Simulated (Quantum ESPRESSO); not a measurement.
# Grüneisen parameters and expansion of AlP (F-43m)

Aim: how the vibrations of AlP shift with volume, and the expansion that follows.

Measurements to reproduce:
- heat capacity C_P per formula unit 42 J/mol/K and bulk modulus 86 GPa near room temperature (given in “High-Throughput Prediction of Finite-Temperature Properties using the Quasi-Harmonic Approximation”, 2016, arXiv:1603.06924)

Program: Quantum ESPRESSO 7.5. Level of theory: DFT LDA, scalar-relativistic, plane waves, GBRV ultrasoft pseudopotentials. Results are calculated unless marked as measured.

The database entry behind the starting cell differs from later determinations by our own check (0.1 to 0.3 % short, probably kX units), so it need not match the best structure at ambient conditions.

## 1. Starting point

The structure is cubic, space group F-43m (No. 216). The conventional cell has a = 5.451 Å, b = 5.451 Å, c = 5.451 Å, α = 90.00°, β = 90.00°, γ = 90.00°. Al has 4 P at 2.36 Å nearest. Nearest to P lie 4 Al at 2.36 Å. Farther neighbours are not listed.

## 2. A first coarse run

A cheap single point shows whether the cell is a metal or an insulator and how far it is from rest; that sets the k-mesh and the occupations of what follows.

probe.in reads:

```
 &control
    calculation='scf',
    prefix='x',
    outdir='./tmp',
    pseudo_dir='./pseudo',
    tprnfor=.true.,
    tstress=.true.,
    verbosity='high',
 /
 &system
    ibrav=0,
    nat=2,
    ntyp=2,
    ecutwfc=40.0,
    ecutrho=240.0,
    occupations='smearing',
    smearing='gaussian',
    degauss=0.01,
 /
 &electrons
    conv_thr=1.0d-07,
    mixing_beta=0.7,
    electron_maxstep=100,
 /
ATOMIC_SPECIES
 Al     26.9815  Al.upf
 P      30.9738  P.upf
CELL_PARAMETERS angstrom
     0.000000000    2.725500000    2.725500000
     2.725500000    0.000000000    2.725500000
     2.725500000    2.725500000    0.000000000
ATOMIC_POSITIONS crystal
 Al     0.000000000   0.000000000   0.000000000
 P      0.250000000   0.250000000   0.250000000
K_POINTS automatic
 6 6 6 0 0 0
```

On the command line:

```sh
$ OMP_NUM_THREADS=1 mpirun -n 8 pw.x -nk 8 -in probe.in > probe.out
```

The program printed:

```text
Program PWSCF v.7.5

     This program is part of the open-source Quantum ESPRESSO suite
     for quantum simulation of materials; please cite
         "P. Giannozzi et al., J. Phys.:Condens. Matter 21 395502 (2009);
         "P. Giannozzi et al., J. Phys.:Condens. Matter 29 465901 (2017);
         "P. Giannozzi et al., J. Chem. Phys. 152 154105 (2020);
     in publications or presentations arising from this work. More details at

     Message from routine setup:
     using ibrav=0 with symmetry is DISCOURAGED, use correct ibrav instead

     G-vector sticks info
     --------------------
     sticks:   dense  smooth     PW     G-vecs:    dense   smooth      PW
     Sum         871     583    187                17153     9377    1639

     Using Slab Decomposition

     bravais-lattice index     =            0
     lattice parameter (alat)  =       7.2838  a.u.
     unit-cell volume          =     273.2531 (a.u.)^3
     number of atoms/cell      =            2
     number of atomic types    =            2
     number of electrons       =         8.00
     number of Kohn-Sham states=            8
     kinetic-energy cutoff     =      40.0000  Ry
     charge density cutoff     =     240.0000  Ry
     scf convergence threshold =      1.0E-07
     mixing beta               =       0.7000
     number of iterations used =            8  plain     mixing
     Exchange-correlation=  SLA  PZ   NOGX NOGC
                           (   1   1   0   0   0   0   0)

     celldm(1)=   7.283834  celldm(2)=   0.000000  celldm(3)=   0.000000
     celldm(4)=   0.000000  celldm(5)=   0.000000  celldm(6)=   0.000000

     crystal axes: (cart. coord. in units of alat)
               a(1) = (   0.000000   0.707107   0.707107 )
               a(2) = (   0.707107   0.000000   0.707107 )
               a(3) = (   0.707107   0.707107   0.000000 )

     reciprocal axes: (cart. coord. in units 2 pi/alat)
               b(1) = ( -0.707107  0.707107  0.707107 )
               b(2) = (  0.707107 -0.707107  0.707107 )
               b(3) = (  0.707107  0.707107 -0.707107 )

     PseudoPot. # 1 for Al read from file:
     ./pseudo/Al.upf
     Pseudo is Ultrasoft + core correction, Zval =  3.0
     Using radial grid of  893 points,  3 beta functions with:
                l(1) =   0
                l(2) =   1
                l(3) =   2
     Q(r) pseudized with  8 coefficients,  rinner =    0.900   0.900   0.900
                                                       0.900   0.900

     PseudoPot. # 2 for P  read from file:
     ./pseudo/P.upf
     Pseudo is Ultrasoft + core correction, Zval =  5.0
     Using radial grid of  903 points,  6 beta functions with:
                l(1) =   0
                l(2) =   0
                l(3) =   1
                l(4) =   1
                l(5) =   2
                l(6) =   2
     Q(r) pseudized with  8 coefficients,  rinner =    1.300   1.300   1.300
                                                       1.300   1.300

     atomic species   valence    mass     pseudopotential
     Al                3.00    26.98150     Al( 1.00)
     P                 5.00    30.97380     P ( 1.00)

     24 Sym. Ops. (no inversion) found

                                    s                        frac. trans.

      isym =  1     identity

 cryst.   s( 1) = (     1          0          0      )
                  (     0          1          0      )
                  (     0          0          1      )

 cart.    s( 1) = (  1.0000000 -0.0000000  0.0000000 )
                  ( -0.0000000  1.0000000  0.0000000 )
                  ( -0.0000000  0.0000000  1.0000000 )

      isym =  2     180 deg rotation - cart. axis [0,0,1]

 cryst.   s( 2) = (     0          1         -1      )
                  (     1          0         -1      )
                  (     0          0         -1      )

 cart.    s( 2) = ( -1.0000000  0.0000000  0.0000000 )
                  (  0.0000000 -1.0000000  0.0000000 )
                  (  0.0000000 -0.0000000  1.0000000 )

      isym =  3     180 deg rotation - cart. axis [0,1,0]

 cryst.   s( 3) = (     0         -1          1      )
                  (     0         -1          0      )
                  (     1         -1          0      )

 cart.    s( 3) = ( -1.0000000 -0.0000000 -0.0000000 )
                  (  0.0000000  1.0000000 -0.0000000 )
                  (  0.0000000  0.0000000 -1.0000000 )

      isym =  4     180 deg rotation - cart. axis [1,0,0]

 cryst.   s( 4) = (    -1          0          0      )
                  (    -1          0          1      )
                  (    -1          1          0      )

 cart.    s( 4) = (  1.0000000  0.0000000 -0.0000000 )
                  ( -0.0000000 -1.0000000 -0.0000000 )
                  ( -0.0000000 -0.0000000 -1.0000000 )

      isym =  5     120 deg rotation - cart. axis [-1,-1,-1]

 cryst.   s( 5) = (     0          0          1      )
[...]
cart.    s( 5) = (  0.0000000  1.0000000 -0.0000000 )
[...]
isym =  6     120 deg rotation - cart. axis [-1,1,1]

 cryst.   s( 6) = (     1         -1          0      )
[...]
cart.    s( 6) = ( -0.0000000 -1.0000000 -0.0000000 )
[...]
isym =  7     120 deg rotation - cart. axis [1,1,-1]

 cryst.   s( 7) = (    -1          1          0      )
[...]
cart.    s( 7) = ( -0.0000000  1.0000000  0.0000000 )
[...]
isym =  8     120 deg rotation - cart. axis [1,-1,1]

 cryst.   s( 8) = (     0          0         -1      )
[...]
cart.    s( 8) = (  0.0000000 -1.0000000  0.0000000 )
[...]
isym =  9     120 deg rotation - cart. axis [1,1,1]

 cryst.   s( 9) = (     0          1          0      )
[...]
cart.    s( 9) = ( -0.0000000  0.0000000  1.0000000 )
[...]
isym = 10     120 deg rotation - cart. axis [-1,1,-1]

 cryst.   s(10) = (    -1          0          1      )
[...]
cart.    s(10) = (  0.0000000 -0.0000000  1.0000000 )
[...]
isym = 11     120 deg rotation - cart. axis [1,-1,-1]

 cryst.   s(11) = (     1          0         -1      )
[...]
cart.    s(11) = (  0.0000000  0.0000000 -1.0000000 )
[...]
isym = 12     120 deg rotation - cart. axis [-1,-1,1]

 cryst.   s(12) = (     0         -1          0      )
[...]
cart.    s(12) = ( -0.0000000 -0.0000000 -1.0000000 )
[...]
occupation numbers
     1.0000   1.0000   1.0000   1.0000   0.0000   0.0000   0.0000   0.0000

          k = 0.1179 0.1179-0.1179 (  1173 PWs)   bands (ev):

    -6.3803   2.9649   4.6318   4.6318   8.3465   9.7699   9.7699  10.4014

     occupation numbers
     1.0000   1.0000   1.0000   1.0000   0.0000   0.0000   0.0000   0.0000

          k = 0.2357 0.2357-0.2357 (  1167 PWs)   bands (ev):

    -5.5767   0.4650   4.2516   4.2516   7.7712   9.8285   9.8285  12.6425

     occupation numbers
     1.0000   1.0000   1.0000   1.0000   0.0000   0.0000   0.0000   0.0000

          k =-0.3536-0.3536 0.3536 (  1170 PWs)   bands (ev):

    -4.9727  -0.7502   4.0991   4.0991   7.5321   9.6011   9.6011  12.9555

     occupation numbers
     1.0000   1.0000   1.0000   1.0000   0.0000   0.0000   0.0000   0.0000

          k = 0.2357 0.0000-0.0000 (  1171 PWs)   bands (ev):

    -6.2767   3.1464   4.1144   4.1144   8.3335   9.4192  10.6419  10.6419

     occupation numbers
     1.0000   1.0000   1.0000   1.0000   0.0000   0.0000   0.0000   0.0000

          k = 0.3536 0.1179-0.1179 (  1164 PWs)   bands (ev):

    -5.6259   1.2138   3.5067   3.6776   8.1456   9.7146  10.5385  11.2014

     occupation numbers
     1.0000   1.0000   1.0000   1.0000   0.0000   0.0000   0.0000   0.0000

          k =-0.2357-0.4714 0.4714 (  1165 PWs)   bands (ev):

    -4.8519  -0.3876   2.8275   3.6525   8.0644   9.8395  10.7229  12.1602

     occupation numbers
     1.0000   1.0000   1.0000   1.0000   0.0000   0.0000   0.0000   0.0000

          k =-0.1179-0.3536 0.3536 (  1166 PWs)   bands (ev):

    -5.0705   0.0175   2.5969   4.0373   8.4880   9.8750  10.4324  12.4652

     occupation numbers
     1.0000   1.0000   1.0000   1.0000   0.0000   0.0000   0.0000   0.0000

          k = 0.0000-0.2357 0.2357 (  1175 PWs)   bands (ev):

[...]
occupation numbers
[...]
k = 0.4714 0.0000-0.0000 (  1174 PWs)   bands (ev):

[...]
occupation numbers
[...]
k =-0.1179-0.5893 0.5893 (  1169 PWs)   bands (ev):

[...]
occupation numbers
[...]
k =-0.0000-0.4714 0.4714 (  1141 PWs)   bands (ev):

[...]
occupation numbers
[...]
k =-0.7071 0.0000 0.0000 (  1162 PWs)   bands (ev):

    -4.2955  -0.5157   2.7304   2.7304   6.3118   7.1962  15.7607  15.7612

     occupation numbers
     1.0000   1.0000   1.0000   1.0000   0.0000   0.0000   0.0000   0.0000

          k =-0.2357-0.4714 0.7071 (  1173 PWs)   bands (ev):

    -4.9384   0.3862   2.1382   3.2461   8.6222   9.5904  10.2544  12.9838

     occupation numbers
     1.0000   1.0000   1.0000   1.0000   0.0000   0.0000   0.0000   0.0000

          k =-0.1179-0.3536 0.5893 (  1164 PWs)   bands (ev):

    -4.4629  -0.1972   1.6777   2.8442   8.8241   9.7192  11.6476  12.4186

     occupation numbers
     1.0000   1.0000   1.0000   1.0000   0.0000   0.0000   0.0000   0.0000

          k =-0.7071 0.2357 0.0000 (  1166 PWs)   bands (ev):

    -4.2558  -0.2456   1.9031   2.1398   8.0836   9.0622  12.4109  12.7504

     occupation numbers
     1.0000   1.0000   1.0000   1.0000   0.0000   0.0000   0.0000   0.0000

     the Fermi energy is     5.7167 ev

!    total energy              =     -22.29261365 Ry
     estimated scf accuracy    <       0.00000007 Ry
     smearing contrib. (-TS)   =      -0.00000000 Ry
     internal energy E=F+TS    =     -22.29261365 Ry

     The total energy is F=E-TS. E is the sum of the following terms:
     one-electron contribution =       3.52190441 Ry
     hartree contribution      =       1.83544204 Ry
     xc contribution           =     -10.18124958 Ry
     ewald contribution        =     -17.46871052 Ry

     convergence has been achieved in   5 iterations

     Forces acting on atoms (cartesian axes, Ry/au):

     atom    1 type  1   force =     0.00000000   -0.00000000   -0.00000000
     atom    2 type  2   force =    -0.00000000   -0.00000000   -0.00000000
     The non-local contrib.  to forces
     atom    1 type  1   force =    -0.00000000   -0.00000000    0.00000000
     atom    2 type  2   force =     0.00000000   -0.00000000    0.00000000
     The ionic contribution  to forces
     atom    1 type  1   force =     0.00000000    0.00000000    0.00000000
     atom    2 type  2   force =    -0.00000000    0.00000000   -0.00000000
     The local contribution  to forces
     atom    1 type  1   force =    -0.00000000    0.00000000    0.00000000
     atom    2 type  2   force =     0.00000000    0.00000000    0.00000000
     The core correction contribution to forces
     atom    1 type  1   force =    -0.00000000    0.00000000    0.00000000
     atom    2 type  2   force =     0.00000000    0.00000000    0.00000000
     The Hubbard contrib.    to forces
     atom    1 type  1   force =     0.00000000    0.00000000    0.00000000
     atom    2 type  2   force =     0.00000000    0.00000000    0.00000000
     The SCF correction term to forces
     atom    1 type  1   force =    -0.00000000   -0.00000000   -0.00000000
     atom    2 type  2   force =     0.00000000    0.00000000    0.00000000

     Total force =     0.000000     Total SCF correction =     0.000000

     Computing stress (Cartesian axis) and pressure

          total   stress  (Ry/bohr**3)                   (kbar)     P=       -8.65
  -0.00005880   0.00000000   0.00000000           -8.65        0.00        0.00
   0.00000000  -0.00005880  -0.00000000            0.00       -8.65       -0.00
   0.00000000  -0.00000000  -0.00005880            0.00       -0.00       -8.65

     kinetic stress (kbar)   2418.64      0.00      0.00
                                0.00   2418.64      0.00
                               -0.00     -0.00   2418.64

     local   stress (kbar)   -844.00      0.00      0.00
                                0.00   -844.00      0.00
                                0.00      0.00   -844.00

     nonloc. stress (kbar)   2283.95      0.00      0.00
                               -0.00   2283.95     -0.00
                                0.00     -0.00   2283.95

     hartree stress (kbar)    329.37      0.00      0.00
                                0.00    329.37      0.00
                                0.00      0.00    329.37

     exc-cor stress (kbar)   1731.69      0.00      0.00
                                0.00   1731.69      0.00
                                0.00      0.00   1731.69

     corecor stress (kbar)  -2793.55      0.00     -0.00
                                0.00  -2793.55      0.00
                               -0.00      0.00  -2793.55

     ewald   stress (kbar)  -3134.74      0.00      0.00
                                0.00  -3134.74      0.00
                                0.00      0.00  -3134.74

     hubbard stress (kbar)      0.00      0.00      0.00
                                0.00      0.00      0.00
                                0.00      0.00      0.00

     DFT-D   stress (kbar)      0.00      0.00      0.00
[...]
XDM     stress (kbar)      0.00      0.00      0.00
[...]
dft-nl  stress (kbar)      0.00      0.00      0.00
                                0.00      0.00      0.00
                                0.00      0.00      0.00

     TS-vdW  stress (kbar)      0.00      0.00      0.00
                                0.00      0.00      0.00
                                0.00      0.00      0.00

     MDB     stress (kbar)      0.00      0.00      0.00
                                0.00      0.00      0.00
                                0.00      0.00      0.00

     3D-RISM stress (kbar)      0.00      0.00      0.00
                                0.00      0.00      0.00
                                0.00      0.00      0.00

     Writing all to output data dir ./tmp/x.save/ :
     XML data file, charge density, pseudopotentials, collected wavefunctions

   JOB DONE.
```

The job ended after 1.3 s (8 MPI ranks of Arm Neoverse V1, shared host; 9.7 s of CPU time).

Numbers from this step:

```yaml
volume_per_atom: 20.25 Å³
pressure: -0.8650 GPa
gap_on_the_k_mesh: 1.430 eV
```

The start is under -0.86 GPa at this level and looks like an insulator or semiconductor on this mesh.

(Part 1 of 8 ends here.)

[Logs are printed without paths, hosts, clocks, repeated set-up lines and the standing remarks that a program may print on its own settings, such as how far it seeks lower states.]

[Hosts, paths, dates, database ids (printed as entryN), source tags and the programs' standing remarks are cut or masked in the printed files.]

[A step with changed settings may run another functional than the one named; its input shows which.]

[Of the runs on displaced cells, only some may be shown.]
